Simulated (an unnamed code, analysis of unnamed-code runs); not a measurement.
# Reproducing a measured hyperfine coupling: H centre (neutral interstitial F) in CaF2, part 2 of 2

How near does this set-up come to the measured hyperfine coupling? Subject: H centre (neutral interstitial F) in CaF2. Set-up: PBE0, 96-site cell, PBE lattice, 420 eV, k: the zone centre alone, relaxed with the hybrid. The model is a cell of 96 host atoms with 1 F put in. The isotropic coupling follows from the spin density at the nucleus, the nuclear g-factor and the total spin. Exact exchange opens the gap, stiffens bonds and lessens the self-interaction error, at many times the cost.

unnamed code; PBE0, 96-site cell, PBE lattice, 420 eV, k: the zone centre alone, relaxed with the hybrid.

So far: The structure; Relaxation, charge 0.

In doubt: the hybrid run may have settled on a false gap or state (step 2), so the values of those runs are not to be relied on.

**2. Relaxation, charge 0 (continued)**

Level of this step: plane-wave PAW DFT, PBE0; relaxation of all atoms of a defect supercell (unnamed code).

Relaxation path:

```
step  energy less that of the first step (eV)  largest force component (eV/Å)
   1                                   0.0000                          1.5535
   2                                  -0.5137                          0.7918
   3                                  -0.6268                          0.8745
   4                                  -0.7574                          0.3645
   5                                  -0.8022                          0.0934
   6                                  -0.7726                          0.2245
   7                                  -0.8089                          0.0119
```

Relaxation step 6 was tried and not accepted.

Forces are held to the 6 operations that the run works with; a distortion that breaks them can't arise in this run.

The atoms that moved most (Å):

```
atom      dx      dy      dz  length
 F12  -0.237  -0.237  -0.237   0.410
 F97  -0.207  -0.207  -0.207   0.359
  F6  -0.134   0.081   0.081   0.177
  F7   0.081  -0.134   0.081   0.177
  F8   0.081   0.081  -0.134   0.177
Ca85   0.054   0.054   0.054   0.093
 F31   0.009  -0.090   0.009   0.091
 F20   0.009   0.009  -0.090   0.091
```

Neighbours of F97 at the end:

```
atom  distance (Å)
 F12         1.913
  F6         2.458
  F7         2.458
  F8         2.458
Ca16         2.569
Ca50         2.569
Ca27         2.569
 F11         2.619
 F10         2.619
  F9         2.619
```

Read from the output:

```yaml
free_energy: -110910.7576 eV
total_moment: 1 μB
integral_of_the_absolute_spin_density: 1.137 μB
spin_contamination: 0.005422
```

The relaxation ends 8.3 meV an atom lower, with a largest force component of 0.012 eV/Å.

**3. Contact spin densities**

The relaxed structure is kept, and the final numbers are taken at the final level and k-points.

This step: plane-wave PAW DFT, PBE0; single point of a defect supercell.

File point/input.yaml:

```yaml
crystal:
  lattice:
    - [11.02087041, 0.0, 0.0]
    - [0.0, 11.02087041, 0.0]
    - [0.0, 0.0, 11.02087041]
  atoms:
    - { symbol: Ca, position: [0.001733853, 0.001733853, 0.001733853] }
    - { symbol: Ca, position: [0.000632935, 0.252209729, 0.252209729] }
[... 3 atom lines left out ...]
    - { symbol: F, position: [0.112813059, 0.382370179, 0.382370179] }
    - { symbol: F, position: [0.382370179, 0.112813059, 0.382370179] }
    - { symbol: F, position: [0.382370179, 0.382370179, 0.112813059] }
[... 3 atom lines left out ...]
    - { symbol: F, position: [0.371838033, 0.371838033, 0.371838033] }
[... 3 atom lines left out ...]
    - { symbol: Ca, position: [0.245113376, 0.245113376, 0.501691095] }
[... 3 atom lines left out ...]
    - { symbol: F, position: [0.375853352, 0.375853352, 0.616820168] }
[... 6 atom lines left out ...]
    - { symbol: Ca, position: [0.245113376, 0.501691095, 0.245113376] }
[... 3 atom lines left out ...]
    - { symbol: F, position: [0.375853352, 0.616820168, 0.375853352] }
[... 18 atom lines left out ...]
    - { symbol: Ca, position: [0.501691095, 0.245113376, 0.245113376] }
[... 3 atom lines left out ...]
    - { symbol: F, position: [0.616820168, 0.375853352, 0.375853352] }
[... 30 atom lines left out ...]
    - { symbol: Ca, position: [0.50485821, 0.50485821, 0.50485821] }
[... 11 atom lines left out ...]
    - { symbol: F, position: [0.271615773, 0.271615773, 0.271615773] }
basis:
  ecutwfc: 420
  xc_grid: 2
hamiltonian:
  xc: pbe0
kpoints:
  mp_grid: { grid: [1, 1, 1] }
magnetization:
  spin_polarized: true
  initial_magnetization: 1
  spin_locking: { lock_magnetization: hard }
scf:
  occupations: { method: fermi_dirac, width: 0.01 }
  max_iter: 120
output:
  forces: true
  efg: {}
  eigenvalues: true
checkpoint:
  read: "../relax.run"
```

Command:

```
$ dft run input.yaml --threads 4 --pin off --max-ram 14131MiB --backend cpu --events-out ev --progress --plain --runs-dir out
```

Numbers of over 12 decimals in the logs are rounded to 6 here.

Output:

```text
[...]
Crystal: 97 atoms, lattice volume = 1338.590 Å³
Basis set: ecut = 420 eV, 26145 PW (Γ), exchange–correlation on 150×150×150 points (8 copies of the dense FFT grid, shifted against one another)
Bands: 485, of which v1, the nominal top of the filled ones, is band 388 counted from 1 (387 counted from 0)
Symmetry: 6 space group operations
[...]
k-points: 1
[...]
Stability of the state it starts from, as read at its close in the collinear treatment: not read, because the functional holds exact exchange (a hybrid, or Hartree-Fock), whose exchange loop this test does not read (fock_operator); its run was given moments
[...]
Frozen-core exchange: fock
[...]
atom  12  F  V_zz =   +17.415886   η = 0.0000   by run symmetry: allowed
[...]
atom  16  Ca V_zz =    -0.758794   η = 0.1960   by run symmetry: allowed
[...]
atom  27  Ca V_zz =    -0.758794   η = 0.1960   by run symmetry: allowed
[...]
atom  31  F  V_zz =    -0.243385   η = 0.1628   by run symmetry: allowed
[...]
atom  50  Ca V_zz =    -0.758794   η = 0.1960   by run symmetry: allowed
[...]
atom  54  F  V_zz =    -0.243385   η = 0.1628   by run symmetry: allowed
[...]
atom  97  F  V_zz =   +34.729593   η = 0.0000   by run symmetry: allowed
[...]
--- Band table (eV) ---
[...]
[key lines of the parts left out:]
Magnetization: 1.0000 μB (388.0000 up, 387.0000 down)
Free energy (F): -110910.757629 eV
Fermi energy:    3.194529 (↑ 6.128043, ↓ 3.191701) eV
```

The job ended after 11 min (4 threads of Arm Neoverse V1, shared host; peak memory 5.7 GiB; 42 min of CPU time).

This step gave:

```
free energy                           : -110910.7576 eV
total moment                          : 1 μB
integral of the absolute spin density : 1.137 μB
spin contamination                    : 0.005422
```

The largest moments in the atoms' spheres: F97 0.60, F12 0.34, F5 0.01, F9 0.00, F11 0.00, F10 0.00 μB.

Contact couplings A = (2/3) μ0 ge μB gN μN ρs / (2S h), for each element's most abundant magnetic isotope:

```
atom  isotope  distance from the centre (Å)  contact spin density (e/Å³)  A (MHz)
 F12      19F                          0.75                        0.926    577.1
 F97      19F                          1.17                        0.687    428.2
  F5      19F                          3.92                       0.0294     18.3
  F6      19F                          2.54                      -0.0152     -9.4
  F7      19F                          2.54                      -0.0152     -9.4
  F8      19F                          2.54                      -0.0152     -9.4
 F20      19F                          3.20                      0.00703      4.4
 F31      19F                          3.20                      0.00703      4.4
 F54      19F                          3.20                      0.00703      4.4
  F9      19F                          3.33                      0.00622      3.9
```

**4. Outcome**

| Property | Result |
| --- | --- |
| 19F on the interstitial side, contact part | 428.2 MHz |
| 19F on the lattice side, contact part | 577.1 MHz |
| integral of the absolute spin density | 1.14 μB |
| time of the whole chain | 2.1 h on 4 threads |

What this shows: 19F on the interstitial side, contact part: computed 428.2 MHz, measured 644.6 MHz; 216.4 MHz (34 %) below the measurement. 19F on the lattice side, contact part: computed 577.1 MHz, measured 619.4 MHz; 42.3 MHz (7 %) below the measurement. Only the isotropic (Fermi contact) part is computed, with core polarisation; no vibrational averaging. Limits: the zone centre alone is a coarse sampling for this cell.

[Logs are printed without paths, hosts, clocks, repeated set-up lines and the standing remarks that a program may print on its own settings, such as how far it seeks lower states.]

[Hosts, paths, dates, database ids (printed as entryN), source tags and the programs' standing remarks are cut or masked in the printed files.]

[For some hosts the program warned that the k-mesh of the response run may be too coarse for force constants and the static dielectric constant; such warnings are not shown here.]
